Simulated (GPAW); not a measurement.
Planning a run of GPAW 26.7.0 on ZnGeP2 (I-42d). The input:

```python
import json
import numpy as np
from gpaw.mpi import world
from gpaw.response.g0w0 import G0W0

gw = G0W0('full.gpw',
    filename='gw',
    kpts=[0, 11],
    bands=(24, 28),
    ecut=60,
    nbands=169,
    integrate_gamma='WS',
    frequencies={'type': 'nonlinear', 'domega0': 0.1, 'omega2': 15.0},
    eta=0.1,
    nblocksmax=True)
gw.calculate()
res = {mode: {k: v for k, v in r.items() if k != 'sigma_eskwn'}
       for mode, r in gw.all_results.items()}

if world.rank == 0:
    with open('result.json', 'w') as f:
        json.dump(res, f, default=lambda x: x.tolist())
```

The database entry behind the starting cell differs from later determinations by our own check (c about 0.5 % long), so it need not match the best structure at ambient conditions.

```sh
mpirun -n 4 gpaw python run.py
```

The stored states that it reads are on a 4×4×4 mesh. The structure is tetragonal, space group I-42d (No. 122). The conventional cell has a = 5.460 Å, b = 5.460 Å, c = 10.760 Å, α = 90.00°, β = 90.00°, γ = 90.00°. Nearest to Zn lie 4 P at 2.40 Å. Nearest to Ge lie 4 P at 2.31 Å. Nearest to P lie 2 Ge at 2.31 Å and 2 Zn at 2.40 Å. Farther neighbours are not listed.

**Question.** How long will it take on 4 MPI ranks of Intel Xeon Platinum 8375C at 2.90GHz (Ice Lake), shared host, and how much memory?

It took 15 min; on shared hardware allow 7.3 min to 29 min. Peak host memory was 3.9 GiB.

The screening grows as filled bands × empty bands × pairs of k points, times the square of the screening basis for the matrix.

[Paths, hosts, dates, memory and timing lines, banners, echoed tables and standing remarks are left out of the program output.]

[Logs are printed without paths, hosts, clocks, repeated set-up lines and the standing remarks that a program may print on its own settings, such as how far it seeks lower states.]

[Runs of the session that timed out or met a known fault of the program may be left out.]

[Hosts, paths, dates, database ids (printed as entryN), source tags and the programs' standing remarks are cut or masked in the printed files.]
